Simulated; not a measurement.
## Band gap of BaZrO3 (Pm-3m) from density functionals to GW

Aim: the gap of BaZrO3 (Pm-3m) at several levels of theory on one structure, with the time that each takes.

Calculated with an electronic-structure code; density functionals, hybrids and G0W0, plane waves, PAW.

This is a report of a sequence of runs, with most program output left out.

In doubt: masses and optical values from hybrid runs of this build are listed as unsure (step 10), which bears on the screening that GW takes from such a start.

### Step 1. The structure

It takes space group Pm-3m (No. 221, cubic). Conventional cell: a = 4.191 Å, b = 4.191 Å, c = 4.191 Å, α = 90.00°, β = 90.00°, γ = 90.00°. Nearest to Ba lie 12 O at 2.96 Å. Zr has 6 O at 2.10 Å nearest. Nearest to O lie 2 Zr at 2.10 Å and 4 Ba at 2.96 Å. Farther neighbours and most contacts between anions are not listed.

The cell and positions come from the Crystallography Open Database and are kept as given unless a step says otherwise. Spin-orbit coupling is left out unless a step names it. The default PAW set here is soft_2. Its files were made with PBE.

### Step 2. LDA on the 6×6×6 mesh

This step: DFT, LDA, plane waves, PAW.

File input.yaml:

```yaml
crystal:
  lattice:
    - [4.19134, 0.0, 0.0]
    - [0.0, 4.19134, 0.0]
    - [0.0, 0.0, 4.19134]
  atoms:
    - { symbol: Ba, position: [0.0, 0.0, 0.0] }
    - { symbol: Zr, position: [0.5, 0.5, 0.5] }
    - { symbol: O, position: [0.0, 0.5, 0.5] }
    - { symbol: O, position: [0.5, 0.0, 0.5] }
    - { symbol: O, position: [0.5, 0.5, 0.0] }
kpoints:
  mp_grid: { grid: [6, 6, 6] }
  band_path:
    path: [[0.0, 0.0, 0.0], [0.0, 0.5, 0.0], [0.5, 0.5, 0.0], [0.5, 0.5, 0.5]]
    npoints: 1
hamiltonian:
  xc: lda
scf:
  occupations: { method: fixed }
  n_extra_bands: 5
output:
  eigenvalues: true
  forces: true
  stress: true
  write_density: true
  write_potential: true
  elf: true
  volumetric_format: npy
```

On the command line:

```sh
> dft run input.yaml --threads 3 --pin off --max-ram 64512MiB --backend cuda --events-out ev --progress --plain --runs-dir out --devices 1 --max-vram 24GiB  # rebuilt from the run's record
```

Run time: 6.7 s. Hardware: 1 × NVIDIA H100 80GB HBM3 (shared by 3 runs) with 3 threads of AMD EPYC 7R13 (Zen 3), shared host; peak memory 0.96 GiB.

This step gave:

* pressure: -5.175 GPa
* gap: 3.130 eV
* valence top at: R
* conduction bottom at: Γ
* least direct gap: 3.323 eV

Over mesh and listed points the gap is 3.130 eV, from k = (0.500, 0.500, 0.500) to k = Γ. The least direct gap found is 3.323 eV, at k = Γ. The pressure in this cell is -5 GPa; the cell is kept.

### Step 3. PBE on the 6×6×6 mesh

Levels along a band path and on the mesh show where this functional puts the band edges.

This step: DFT, PBE, plane waves, PAW.

input.yaml, the sections that differ from step 2:

```yaml
kpoints:
  mp_grid: { grid: [6, 6, 6] }
  band_path:
    path:
      - [[0.0, 0.0, 0.0], [0.0, 0.5, 0.0], [0.5, 0.5, 0.0], [0.0, 0.0, 0.0], [0.5, 0.5, 0.5], [0.0, 0.5, 0.0]]
      - [[0.5, 0.5, 0.5], [0.5, 0.5, 0.0]]
    npoints: 10
hamiltonian:
  xc: pbe
scf:
  occupations: { method: fermi_dirac, width: 0.02 }
  n_extra_bands: 5
# crystal, output: as in step 2
```

Run time: 6.6 s. Hardware: 1 × NVIDIA H100 80GB HBM3 (shared by 3 runs) with 3 threads; peak memory 0.99 GiB; 2.7 s of CPU time.

Numbers from this step:

```yaml
pressure: 4.049 GPa
filled_bands: 20
gap: 3.240 eV
valence_top_at: R
conduction_bottom_at: Γ
least_direct_gap: 3.436 eV
```

Over mesh and path the gap is 3.240 eV, from k = (0.500, 0.500, 0.500) to k = Γ. The least direct gap found is 3.436 eV, at k = Γ. The pressure in this cell is 4 GPa; the cell is kept. PBE against LDA: 3.240 − 3.130 = +0.110 eV, with the same mesh, files and cutoff, and both edges at the same k points.

### Step 4. PBE+SOC on the 6×6×6 mesh

This run has two-component orbitals with spin-orbit coupling.

This step: DFT, PBE with spin-orbit coupling, plane waves, PAW.

input.yaml, the sections that differ from step 3:

```yaml
kpoints:
  mp_grid: { grid: [6, 6, 6] }
  band_path:
    path: [[0.0, 0.0, 0.0], [0.0, 0.5, 0.0], [0.5, 0.5, 0.0], [0.5, 0.5, 0.5]]
    npoints: 1
scf:
  occupations: { method: fixed }
  n_extra_bands: 10
magnetization:
  noncollinear: true
  spin_orbit: true
output:
  eigenvalues: true
  forces: true
  stress: true
# crystal, hamiltonian: as in step 3
```

Elapsed: 4 s, on 1 × NVIDIA H100 80GB HBM3 (shared by 3 runs) with 3 threads; peak memory 1 GiB.

This step gave:

| Quantity | Value |
| --- | --- |
| pressure | 4.045 GPa |
| gap | 3.210 eV |
| valence top at | R |
| conduction bottom at | Γ |
| least direct gap | 3.369 eV |

Over mesh and listed points the gap is 3.210 eV, from k = (0.500, 0.500, 0.500) to k = Γ. The least direct gap found is 3.369 eV, at k = Γ. The pressure in this cell is 4 GPa; the cell is kept. PBE+SOC against PBE: 3.210 − 3.240 = −0.030 eV, with the same mesh, set of files (read in its fully relativistic form for the spin-orbit run) and cutoff, and both edges at the same k points. The spin-orbit run sees mesh and listed points alone, so its gap is an upper bound: the coupling can move an edge off these points, and the change over the zone, its sign included where it is small, is not known.

### Step 5. r2SCAN on the 6×6×6 mesh

r2SCAN is a meta-GGA: it depends on the kinetic-energy density as well as on the density and its gradient.

This step: DFT, r2SCAN, plane waves, PAW.

Changes to input.yaml since step 4:

```diff
@@ -17,9 +17,6 @@
 hamiltonian:
-  xc: pbe
+  xc: r2scan
 scf:
   occupations: { method: fixed }
-  n_extra_bands: 10
-magnetization:
-  noncollinear: true
-  spin_orbit: true
+  n_extra_bands: 5
 output:
@@ -28 +25,5 @@
   stress: true
+  write_density: true
+  write_potential: true
+  elf: true
+  volumetric_format: npy
```

Wall time 3.9 s (1 × NVIDIA H100 80GB HBM3 (shared by 3 runs) with 3 threads); peak memory 1 GiB; 4.2 s of CPU time.

Numbers from this step:

- pressure: 1.634 GPa
- gap: 3.758 eV
- valence top at: R
- conduction bottom at: Γ
- least direct gap: 3.974 eV

Over mesh and listed points the gap is 3.758 eV, from k = (0.500, 0.500, 0.500) to k = Γ. The least direct gap found is 3.974 eV, at k = Γ. r2SCAN against PBE: 3.758 − 3.240 = +0.518 eV. The runs also differ in plane-wave cutoff (420 eV and 500 eV), so how much of this comes from the functional alone is not known.

### Step 6. HSE06 on the 4×4×4 mesh

HSE06 mixes in a quarter of exact exchange at short range.

This step: DFT, HSE06, plane waves, PAW.

Changes to input.yaml since step 5:

```diff
@@ -12,3 +12,3 @@
 kpoints:
-  mp_grid: { grid: [6, 6, 6] }
+  mp_grid: { grid: [4, 4, 4] }
   band_path:
@@ -17,3 +17,3 @@
 hamiltonian:
-  xc: r2scan
+  xc: hse06
 scf:
@@ -23,4 +23,2 @@
   eigenvalues: true
-  forces: true
-  stress: true
   write_density: true
```

It took 14 s on 1 × NVIDIA H100 80GB HBM3 (shared by 3 runs) with 3 threads; peak memory 1.2 GiB.

Numbers from this step:

| Quantity | Value |
| --- | --- |
| gap | 4.713 eV |
| valence top at | R |
| conduction bottom at | Γ |
| least direct gap | 4.982 eV |
| exact-exchange fraction | 0.25 |

Over mesh and listed points the gap is 4.713 eV, from k = (0.500, 0.500, 0.500) to k = Γ. The least direct gap found is 4.982 eV, at k = Γ. HSE06 against PBE: 4.713 − 3.240 = +1.473 eV. The runs also differ in mesh (6×6×6 and 4×4×4), so how much of this comes from the functional alone is not known.

### Step 7. PBE0 on the 4×4×4 mesh

PBE0 mixes in a quarter of exact exchange at all distances.

This step: DFT, PBE0, plane waves, PAW.

Changes to input.yaml since step 6:

```diff
@@ -17,3 +17,3 @@
 hamiltonian:
-  xc: hse06
+  xc: pbe0
 scf:
@@ -23,5 +23 @@
   eigenvalues: true
-  write_density: true
-  write_potential: true
-  elf: true
-  volumetric_format: npy
```

The job ended after 17 s (1 × NVIDIA H100 80GB HBM3 (shared by 3 runs) with 3 threads; peak memory 1.3 GiB).

This step gave:

```
gap                     : 5.466 eV
valence top at          : R
conduction bottom at    : Γ
least direct gap        : 5.729 eV
exact-exchange fraction : 0.25
```

Over mesh and listed points the gap is 5.466 eV, from k = (0.500, 0.500, 0.500) to k = Γ. The least direct gap found is 5.729 eV, at k = Γ. PBE0 against HSE06: 5.466 − 4.713 = +0.753 eV, with the same mesh, files and cutoff, and both edges at the same k points.

### Step 8. DDH-PBE0 on the 4×4×4 mesh

The input asks for a share of exact exchange of one over the crystal's ε∞, which the program works out first.

This step: DFT, dielectric-dependent PBE0 (fraction 1/eps_inf of PBE), plane waves, PAW.

Changes to input.yaml since step 7:

```diff
@@ -11,2 +11,3 @@
     - { symbol: O, position: [0.5, 0.5, 0.0] }
+  host: atoms
 kpoints:
@@ -17,3 +18,6 @@
 hamiltonian:
-  xc: pbe0
+  xc:
+    exchange: pbe
+    correlation: pbe
+    exx: { coeff: inverse_dielectric }
 scf:
```

Wall time 21 s (1 × NVIDIA H100 80GB HBM3 (shared by 3 runs) with 3 threads); peak memory 1.3 GiB; 24 s of CPU time.

This step gave:

```yaml
gap: 5.057 eV
valence_top_at: R
conduction_bottom_at: Γ
least_direct_gap: 5.309 eV
exact_exchange_fraction: 0.2056
```

Over mesh and listed points the gap is 5.057 eV, from k = (0.500, 0.500, 0.500) to k = Γ. The least direct gap found is 5.309 eV, at k = Γ. DDH-PBE0 against PBE0: 5.057 − 5.466 = −0.409 eV, with the same mesh, files and cutoff, and both edges at the same k points.

### Step 9. G0W0@PBE, 4×4×4 mesh, 472 empty bands, screening to 200 eV

G0W0 replaces the xc potential by a self-energy built once from the orbitals of the start. Levels are corrected in the window of bands that the input names, at points of the mesh.

This step: G0W0 on PBE, plane waves, PAW.

File input.yaml:

```yaml
crystal:
  lattice:
    - [4.19134, 0.0, 0.0]
    - [0.0, 4.19134, 0.0]
    - [0.0, 0.0, 4.19134]
  atoms:
    - { symbol: Ba, position: [0.0, 0.0, 0.0] }
    - { symbol: Zr, position: [0.5, 0.5, 0.5] }
    - { symbol: O, position: [0.0, 0.5, 0.5] }
    - { symbol: O, position: [0.5, 0.0, 0.5] }
    - { symbol: O, position: [0.5, 0.5, 0.0] }
kpoints:
  mp_grid: { grid: [4, 4, 4] }
hamiltonian:
  xc: pbe
scf:
  occupations: { method: fixed }
gw:
  n_empty_bands: 472
  ecut_chi: 200.0
  qp_bands: [v2, c2]
  qp_kpoints: band_edges
  screening: { model: contour_deformation }
```

Elapsed: 14 s, on 1 × NVIDIA H100 80GB HBM3 (shared by 3 runs) with 3 threads; peak memory 1.6 GiB; 15 s of CPU time.

This step gave:

```yaml
bands_summed: 492
rpa_eps_infinity_on_this_mesh_eigenvalues: 4.734, 4.734, 4.734
plane_waves_in_the_screening_matrix: 461
g0w0_gap_over_the_corrected_points: 4.728 eV
k_of_the_valence_top: -0.5, -0.5, -0.5
k_of_the_conduction_bottom: 0, 0, 0
starting_gap_on_the_mesh: 3.234 eV
z_at_the_valence_top: 0.7417
z_at_the_conduction_bottom: 0.8120
least_direct_g0w0_gap_over_the_corrected_points: 4.978 eV
```

Over 8 of 10 irreducible mesh points the G0W0 gap is 4.728 eV, from k = (-0.500, -0.500, -0.500) to k = Γ. The PBE gap of this run on the mesh is 3.234 eV. The two states that bound the G0W0 gap lie that far apart at the start, so the correction of the gap is 4.728 − 3.234 = +1.494 eV.

### Step 10. G0W0@HSE06, 4×4×4 mesh, 219 empty bands, screening to 120 eV

This step: G0W0 on HSE06, plane waves, PAW.

Changes to input.yaml since step 9:

```diff
@@ -14,3 +14,3 @@
 hamiltonian:
-  xc: pbe
+  xc: hse06
 scf:
@@ -18,4 +18,4 @@
 gw:
-  n_empty_bands: 472
-  ecut_chi: 200.0
+  n_empty_bands: 219
+  ecut_chi: 120
   qp_bands: [v2, c2]
```

Wall time 40 s (1 × NVIDIA H100 80GB HBM3 (shared by 3 runs) with 3 threads); peak memory 1.5 GiB.

Numbers from this step:

| Item | Value |
| --- | --- |
| bands summed | 239 |
| RPA ε∞ on this mesh (eigenvalues) | 3.777, 3.777, 3.777 |
| plane waves in the screening matrix | 251 |
| G0W0 gap over the corrected points | 5.188 eV |
| k of the valence top | -0.5, -0.5, -0.5 |
| k of the conduction bottom | 0, 0, 0 |
| starting gap on the mesh | 4.713 eV |
| Z at the valence top | 0.7823 |
| Z at the conduction bottom | 0.8410 |
| least direct G0W0 gap over the corrected points | 5.450 eV |

Over 8 of 10 irreducible mesh points the G0W0 gap is 5.188 eV, from k = (-0.500, -0.500, -0.500) to k = Γ. The HSE06 gap of this run on the mesh is 4.713 eV. The two states that bound the G0W0 gap lie that far apart at the start, so the correction of the gap is 5.188 − 4.713 = +0.475 eV. G0W0@HSE06 against G0W0@PBE with 239 bands (a further run, in the table below): 5.188 − 4.619 = +0.569 eV, with the same mesh, files and cutoffs, and both edges at the same k points.

### Step 11. G0W0@r2SCAN, 4×4×4 mesh, 219 empty bands, screening to 120 eV

This step: G0W0 on r2SCAN, plane waves, PAW.

Changes to input.yaml since step 10:

```diff
@@ -14,3 +14,3 @@
 hamiltonian:
-  xc: hse06
+  xc: r2scan
 scf:
```

Elapsed: 11 s, on 1 × NVIDIA H100 80GB HBM3 (shared by 3 runs) with 3 threads; peak memory 1.3 GiB.

This step gave:

| Quantity | Value |
| --- | --- |
| bands summed | 239 |
| RPA ε∞ on this mesh (eigenvalues) | 4.254, 4.254, 4.254 |
| plane waves in the screening matrix | 251 |
| G0W0 gap over the corrected points | 4.796 eV |
| k of the valence top | -0.5, -0.5, -0.5 |
| k of the conduction bottom | 0, 0, 0 |
| starting gap on the mesh | 3.752 eV |
| Z at the valence top | 0.7606 |
| Z at the conduction bottom | 0.8230 |
| least direct G0W0 gap over the corrected points | 5.035 eV |

Over 8 of 10 irreducible mesh points the G0W0 gap is 4.796 eV, from k = (-0.500, -0.500, -0.500) to k = Γ. The r2SCAN gap of this run on the mesh is 3.752 eV. The two states that bound the G0W0 gap lie that far apart at the start, so the correction of the gap is 4.796 − 3.752 = +1.044 eV. G0W0@r2SCAN against G0W0@HSE06 with 239 bands: 4.796 − 5.188 = −0.392 eV. The runs also differ in plane-wave cutoff (420 eV and 500 eV), so how much of this comes from the start alone is not known.

[end of part 1 of 2]

[Paths, hosts, dates, memory and timing lines, banners, echoed tables and standing remarks are left out of the program output.]

[Logs are printed without paths, hosts, clocks, repeated set-up lines and the standing remarks that a program may print on its own settings, such as how far it seeks lower states.]

[Runs of the session that timed out or met a known fault of the program may be left out.]

[Cells called generated may have been cut or substituted from an entry of the Crystallography Open Database or the Materials Project.]

[Hosts, paths, dates, database ids (printed as entryN), source tags and the programs' standing remarks are cut or masked in the printed files.]

[Where an RPA ε∞ is given, it is that of the G0W0 mesh and is not shown converged in it. Names of k-points follow the symmetry that the program found, which can be lower than the space group named. Band edges on a path are those of the sampled points; other points can move an edge, and change direct to indirect where valleys lie close.]

[Hybrid gaps are those of their k-mesh and are not shown converged in it.]
